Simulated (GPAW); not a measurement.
# How the form of the self-energy moves the gap of GaP (P6_3mc)

How much does the gap of GaP (P6_3mc) depend on the approximation to the self-energy?

Main program and level: GPAW 26.7.0; LDA and many-body steps on it, plane waves.

**1. Starting point**

The structure is hexagonal, space group P6_3mc (No. 186). The conventional cell has a = 3.842 Å, b = 3.842 Å, c = 6.333 Å, α = 90.00°, β = 90.00°, γ = 120.00°. Ga has 4 P at 2.36 to 2.37 Å nearest. Nearest to P lie 4 Ga at 2.36 to 2.37 Å. Farther neighbours are not listed.

Structure file:

```xyz
4
Lattice="3.8417 0.0000 0.0000 -1.9209 3.3270 0.0000 0.0000 0.0000 6.3329" Properties=species:S:1:pos:R:3 pbc="T T T"
Ga    1.9209    1.1090    3.1668
Ga    0.0000    2.2180    0.0003
P     1.9209    1.1090    5.5346
P     0.0000    2.2180    2.3682
```

The cell and positions are those that the Materials Project relaxed with its own functionals (PBE, PBE+U or r2SCAN), kept fixed. This is not the form that GaP usually takes at ambient conditions.

**2. Empty states on the mesh, 3×3×2 mesh, 193 bands**

This step: GPAW 26.7.0; DFT, LDA, plane waves, PAW.

The sums over transitions need many empty states on a uniform mesh; this step solves for them.

The input, run.py:

```python
import json
import numpy as np
from gpaw.mpi import world
from gpaw import GPAW

calc = GPAW('gs.gpw').fixed_density(kpts={'size': (3, 3, 2), 'gamma': True},
    parallel={'domain': 1, 'band': 1},
    txt='nscf.txt')
calc.diagonalize_full_hamiltonian(nbands=193)
calc.write('full.gpw', mode='all')
res = {}
kpts = calc.get_ibz_k_points()
res['kpts'] = kpts
res['eigenvalues'] = [calc.get_eigenvalues(kpt=k) for k in range(len(kpts))]
res['n_electrons'] = calc.get_number_of_electrons()

if world.rank == 0:
    with open('result.json', 'w') as f:
        json.dump(res, f, default=lambda x: x.tolist())
```

Command:

```sh
mpirun -n 6 gpaw python run.py
```

Numbers of over 12 decimals in the logs are rounded to 6 here.

The program printed:

```text
Diagonalizing LCAO Hamiltonian
Converting LCAO to pw mode
convergence criteria:
- Maximum integral of absolute [eigenst]ate change: 4e-08 eV^2 / valence electron
maximum number of iterations: 100

SCF iterations
|iter     |     time |      energy | eigst |  dens |
|iter:   1|  |             | +0.70 |       |
|iter:   2|  |             | -0.88 |       |
|iter:   3|  |             | -1.90 |       |
[...]
|iter:   8|  |             | -6.28 |       |
|iter:   9|  |             | -7.11 |       |
|iter:  10|  |             | -7.79c|       |
SCF steps: 10
  __  _  _
 | _ |_)|_||  |
 |__||  | ||/\| - 26.7.0

Input parameters:
  mode=PW(ecut=450.000000),
  convergence={'density': 1e-06, 'bands': -3},
  gpts=array([20, 20, 32]),
  kpts=MonkhorstPack(size=(3, 3, 2), gamma=True),
  maxiter=100,
  nbands=16,
  occupations=Occupations(name='fermi-dirac', width=0.001, fixmagmom=False),
  parallel={'domain': 1, 'band': 1},
  xc=XC(name='LDA')
Matrix size: 1761x1761
# Writing to full.gpw (mode='all')
  [... matrices ...]

timing:  # [seconds]
  Total: 3.145  # ━━━━━━━━━━━━━━━━━━━━━━━━━━━━━━━━━━━━━━━━━━━━━━━━━━━━━━━━━━━
```

Elapsed: 7.1 s, on 6 MPI ranks of AMD EPYC 7R43, shared host; peak memory 2.1 GiB; 41 s of CPU time.

Numbers from this step:

```
gap                                                           : 1.244 eV
k of the valence top                                          : 0, 0, 0
k of the conduction bottom                                    : 0, 0, 0
least direct gap                                              : 1.244 eV
k points computed                                             : 6
lowest point of the top converged band, above the valence top : 89.3293 eV
```

On this mesh the gap is 1.244 eV.

**3. G0W0, Godby-Needs plasmon pole**

Now the one-shot GW correction: screening in the RPA, then the self-energy of the levels asked for.

This step: G0W0 with a vertex from the rALDA kernel on LDA, plane waves, PAW.

The input, run.py:

```python
import json
import numpy as np
from gpaw.mpi import world
from gpaw.response.g0w0 import G0W0

gw = G0W0('full.gpw',
    filename='gw',
    kpts=[0],
    bands=(6, 10),
    ecut=100,
    nbands=183,
    integrate_gamma='WS',
    ppa=True,
    xc='rALDA',
    fxc_mode=None,
    fxc_modes=['GWP', 'GWS', 'GWG'],
    do_GW_too=True)
gw.calculate()
res = {mode: {k: v for k, v in r.items() if k != 'sigma_eskwn'}
       for mode, r in gw.all_results.items()}

if world.rank == 0:
    with open('result.json', 'w') as f:
        json.dump(res, f, default=lambda x: x.tolist())
```

Command:

```sh
mpirun -n 8 gpaw python run.py
```

The program printed:

```text
Using integrator: PointIntegrator
FrequencyGridDescriptor(from 0.000+0.000j to 0.000+27.211j eV, 2 points)
Nonperiodic BCs:  [False False False]
Using integrator: PointIntegrator
FrequencyGridDescriptor(from 0.000+0.000j to 0.000+27.211j eV, 2 points)
Nonperiodic BCs:  [False False False]
  ___  _ _ _
 |   || | | |
 | | || | | |
 |__ ||_____|
 |___|

BZ k-points: Symmetries present (total): 6

  [... matrices ...]
18 k-points: 3 x 3 x 2 Monkhorst-Pack grid + [0.000000,0.000000,1/4]
6 k-points in the irreducible part of the Brillouin zone
       k-points in crystal coordinates                weights
   0:     0.00000000    0.00000000    0.00000000          1/18
   1:     0.00000000    0.00000000    0.50000000          1/18
   2:     0.33333333    0.00000000    0.00000000          6/18
   3:     0.33333333    0.00000000    0.50000000          6/18
   4:     0.33333333    0.33333333    0.00000000          2/18
   5:     0.33333333    0.33333333    0.50000000          2/18

Distributing spins, k-points and bands (1 x 1 x 4) over 8 processes
Number of blocks: 1

Quasi particle states:
k-points (IBZ indices): [0]
Band range: (6, 10)
  [... matrices ...]
Computational parameters:
Plane wave cut-off: 100 eV
Number of bands: 183
Coulomb cutoff: None
Broadening: 0.1 eV

fxc modes: GW, GWG, GWP, GWS
Kernel: rALDA
Using Godby-Needs plasmon-pole approximation:
  Fitting energy: i*E0, E0 = 1.000 Hartree
Summing all q:

Calculating screened Coulomb potential
No Coulomb truncation
FrequencyGridDescriptor(from 0.000+0.000j to 0.000+27.211j eV, 2 points)
Removing empty qpoint cache files...

Calculating chi0 body with:
    Ground state adapter containing:
    Number of spins: 1
    Number of kpoints: 18
    Number of irreducible kpoints: 6
    Number of completely occupied states: 8
    Number of partially occupied states: 8
    Occupied states memory: 1.5625 M / cpu

    Linear response parametrization:
    q_c: [0.0, 0.0, 0.0]
    Number of frequency points: 2
    Planewave cutoff: 100.0
    Number of bands: 183
    Number of planewaves: 185
    Broadening (eta): 1e-06
    comm.size: 8
    kncomm.size: 8
    blockcomm.size: 1

    Memory estimate of potentially large arrays:
        chi0_wGG: 1.044464 M / cpu
Integrating chi0 body.

Symmetries of q_c:
    Direct symmetries (Uq -> q): 6
    Indirect symmetries (TUq -> q): 6
In total 12 allowed symmetries.

  [... matrices ...]
6 groups of equivalent kpoints. 66.666667% reduction.

Integral kind: response function
Integrating chi0 head and wings.

Symmetries of q_c:
    Direct symmetries (Uq -> q): 6
    Indirect symmetries (TUq -> q): 6
In total 12 allowed symmetries.

  [... matrices ...]
6 groups of equivalent kpoints. 66.666667% reduction.

Integral kind: response function wings
Calculating rALDA kernel at 100.0 eV cutoff
q point 0 complete
q point 1 complete
q point 2 complete
q point 3 complete
q point 4 complete
q point 5 complete

Calculating chi0 body with:
    Ground state adapter containing:
    Number of spins: 1
    Number of kpoints: 18
    Number of irreducible kpoints: 6
[... the further q-points ...]

Results:
f:      Occupation numbers
eps:     KS-eigenvalues [eV]
vxc:     KS vxc [eV]
exx:     Exact exchange [eV]
sigma:   Self-energies [eV]
dsigma:  Self-energy derivatives
Z:       Renormalization factors
qp:      QP-energies [eV]

k-point 0 (0): (0.000, 0.000, 0.000)                GWP
band       f     eps     vxc     exx   sigma  dsigma       Z      qp
                                                                  GWP
   6   1.000   4.820 -15.120 -16.871   1.271  -0.308   0.764   4.454
   7   1.000   4.820 -15.120 -16.871   1.271  -0.308   0.764   4.454
   8   0.000   6.064 -13.734  -8.858  -4.026  -0.280   0.781   6.728
   9   0.000   6.516 -15.837 -10.762  -4.029  -0.288   0.776   7.327
                                                                  GWS
   6   1.000   4.820 -15.120 -16.871   1.742  -0.266   0.790   4.813
   7   1.000   4.820 -15.120 -16.871   1.742  -0.266   0.790   4.813
[...]
GWG
[...]
GW
[...]
7   1.000   4.820 -15.120 -16.871   1.347  -0.291   0.775   4.507
   8   0.000   6.064 -13.734  -8.858  -3.896  -0.265   0.790   6.839
   9   0.000   6.516 -15.837 -10.762  -3.892  -0.273   0.786   7.445
```

Run time: 86 s. Hardware: 8 MPI ranks; peak memory 6.4 GiB; 11 min of CPU time.

This step gave:

```
gap with the vertex in the polarisability    : 2.275 eV
gap with the vertex in the self-energy       : 2.392 eV
gap with the vertex in both                  : 2.332 eV
G0W0 gap on the points computed              : 2.332 eV
least direct G0W0 gap on the computed points : 2.332 eV
Z at the valence top                         : 0.7746
Z at the conduction bottom                   : 0.7904
starting gap on the mesh                     : 1.244 eV
k of the valence top                         : 0, 0, 0
k of the conduction bottom                   : 0, 0, 0
```

The gap on the mesh goes from 1.24 eV to 2.33 eV, a correction of +1.09 eV.

**4. G0W0 with rALDA vertex**

Changes to run.py since step 3:

```diff
@@ -9,4 +9,4 @@
     bands=(6, 10),
-    ecut=100,
-    nbands=183,
+    ecut=60,
+    nbands=85,
     integrate_gamma='WS',
@@ -14,5 +14,3 @@
     xc='rALDA',
-    fxc_mode=None,
-    fxc_modes=['GWP', 'GWS', 'GWG'],
-    do_GW_too=True)
+    fxc_mode='GWG')
 gw.calculate()
```

Command:

```sh
mpirun -n 8 gpaw python run.py
```

The program printed:

```text
Using integrator: PointIntegrator
FrequencyGridDescriptor(from 0.000+0.000j to 0.000+27.211j eV, 2 points)
Nonperiodic BCs:  [False False False]
Using integrator: PointIntegrator
FrequencyGridDescriptor(from 0.000+0.000j to 0.000+27.211j eV, 2 points)
Nonperiodic BCs:  [False False False]
  ___  _ _ _
 |   || | | |
 | | || | | |
 |__ ||_____|
 |___|

BZ k-points: Symmetries present (total): 6

  [... matrices ...]
18 k-points: 3 x 3 x 2 Monkhorst-Pack grid + [0.000000,0.000000,1/4]
6 k-points in the irreducible part of the Brillouin zone
       k-points in crystal coordinates                weights
   0:     0.00000000    0.00000000    0.00000000          1/18
   1:     0.00000000    0.00000000    0.50000000          1/18
   2:     0.33333333    0.00000000    0.00000000          6/18
   3:     0.33333333    0.00000000    0.50000000          6/18
   4:     0.33333333    0.33333333    0.00000000          2/18
   5:     0.33333333    0.33333333    0.50000000          2/18

Distributing spins, k-points and bands (1 x 1 x 4) over 8 processes
Number of blocks: 1

Quasi particle states:
k-points (IBZ indices): [0]
Band range: (6, 10)
  [... matrices ...]
Computational parameters:
Plane wave cut-off: 60 eV
Number of bands: 85
Coulomb cutoff: None
Broadening: 0.1 eV

fxc modes: GWG
Kernel: rALDA
Using Godby-Needs plasmon-pole approximation:
  Fitting energy: i*E0, E0 = 1.000 Hartree
Summing all q:

Calculating screened Coulomb potential
No Coulomb truncation
FrequencyGridDescriptor(from 0.000+0.000j to 0.000+27.211j eV, 2 points)
Removing empty qpoint cache files...

Calculating chi0 body with:
    Ground state adapter containing:
    Number of spins: 1
    Number of kpoints: 18
    Number of irreducible kpoints: 6
    Number of completely occupied states: 8
    Number of partially occupied states: 8
    Occupied states memory: 1.5625 M / cpu

    Linear response parametrization:
    q_c: [0.0, 0.0, 0.0]
    Number of frequency points: 2
    Planewave cutoff: 60.0
    Number of bands: 85
    Number of planewaves: 97
    Broadening (eta): 1e-06
    comm.size: 8
    kncomm.size: 8
    blockcomm.size: 1

    Memory estimate of potentially large arrays:
        chi0_wGG: 0.287140 M / cpu
Integrating chi0 body.

Symmetries of q_c:
    Direct symmetries (Uq -> q): 6
    Indirect symmetries (TUq -> q): 6
In total 12 allowed symmetries.

  [... matrices ...]
6 groups of equivalent kpoints. 66.666667% reduction.

Integral kind: response function
Integrating chi0 head and wings.

Symmetries of q_c:
    Direct symmetries (Uq -> q): 6
    Indirect symmetries (TUq -> q): 6
In total 12 allowed symmetries.

  [... matrices ...]
6 groups of equivalent kpoints. 66.666667% reduction.

Integral kind: response function wings
Calculating rALDA kernel at 60.0 eV cutoff
q point 0 complete
q point 1 complete
q point 2 complete
q point 3 complete
q point 4 complete
q point 5 complete

Calculating chi0 body with:
    Ground state adapter containing:
    Number of spins: 1
    Number of kpoints: 18
    Number of irreducible kpoints: 6
[... the further q-points ...]

Results:
f:      Occupation numbers
eps:     KS-eigenvalues [eV]
vxc:     KS vxc [eV]
exx:     Exact exchange [eV]
sigma:   Self-energies [eV]
dsigma:  Self-energy derivatives
Z:       Renormalization factors
qp:      QP-energies [eV]

k-point 0 (0): (0.000, 0.000, 0.000)                GWG
band       f     eps     vxc     exx   sigma  dsigma       Z      qp
                                                                  GWG
   6   1.000   4.820 -15.120 -16.871   1.907  -0.275   0.785   4.942
   7   1.000   4.820 -15.120 -16.871   1.907  -0.275   0.785   4.942
   8   0.000   6.064 -13.734  -8.858  -3.419  -0.251   0.800   7.230
   9   0.000   6.516 -15.837 -10.762  -3.396  -0.259   0.794   7.849
```

Wall time 22 s (8 MPI ranks); peak memory 4.2 GiB.

Numbers from this step:

```
quasiparticle gap on the points computed              : 2.287 eV
least direct quasiparticle gap on the computed points : 2.287 eV
Z at the valence top                                  : 0.7845
Z at the conduction bottom                            : 0.7996
starting gap on the mesh                              : 1.244 eV
k of the valence top                                  : 0, 0, 0
k of the conduction bottom                            : 0, 0, 0
```

Against G0W0 in GPAW (3×3×2 mesh, 183 bands, screening to 100 eV, Godby-Needs plasmon pole), the gap moves by −0.044 eV.

**5. Side by side**

Times are wall times on 8 MPI ranks of AMD EPYC 7R43, shared host, good to a factor of about two.

```tsv
run	mesh	bands	screening cutoff (eV)	DFT gap (eV)	gap on the mesh (eV)	direct (eV)	time
G0W0, Godby-Needs plasmon pole	3×3×2	183	100	1.244	2.332	2.332	86 s
G0W0 with rALDA vertex	3×3×2	85	60	1.244	2.287	2.287	22 s
```

**6. Outcome**

```yaml
g0w0_godby_needs_plasmon_pole: 2.332 eV
g0w0_with_ralda_vertex: 2.287 eV
known_limits: not at the basis limit; no spin-orbit coupling; coarse k mesh
```

**Reading.** G0W0 with rALDA vertex: −0.044 eV against G0W0, Godby-Needs plasmon pole, at other bands or cutoff, so not like for like. With the rALDA kernel as a vertex the gap is 2.27 eV (in the polarisability), 2.39 eV (in the self-energy) and 2.33 eV (in both), against 2.33 eV without. Bands and cutoff are finite, so the gap is not at the basis limit. The miss can reach some tenths of an eV and take either sign; the mesh is an error of its own. These stock PAW sets were not made for GW; the filled d or f shell of Ga lies in the frozen core, which bears on start and correction. In the G0W0 runs levels were corrected at 1 k point alone, so a gap called «on the mesh» is the least over those, and an edge elsewhere would be missed. The 3×3×2 mesh is coarse for this cell, which bears on the long-range parts of exchange and screening. The many-body steps are scalar-relativistic: spin-orbit coupling is not in them.

[Paths, hosts, dates, memory and timing lines, banners, echoed tables and standing remarks are left out of the program output.]

[Logs are printed without paths, hosts, clocks, repeated set-up lines and the standing remarks that a program may print on its own settings, such as how far it seeks lower states.]

[Runs of the session that timed out or met a known fault of the program may be left out.]

[Hosts, paths, dates, database ids (printed as entryN), source tags and the programs' standing remarks are cut or masked in the printed files.]
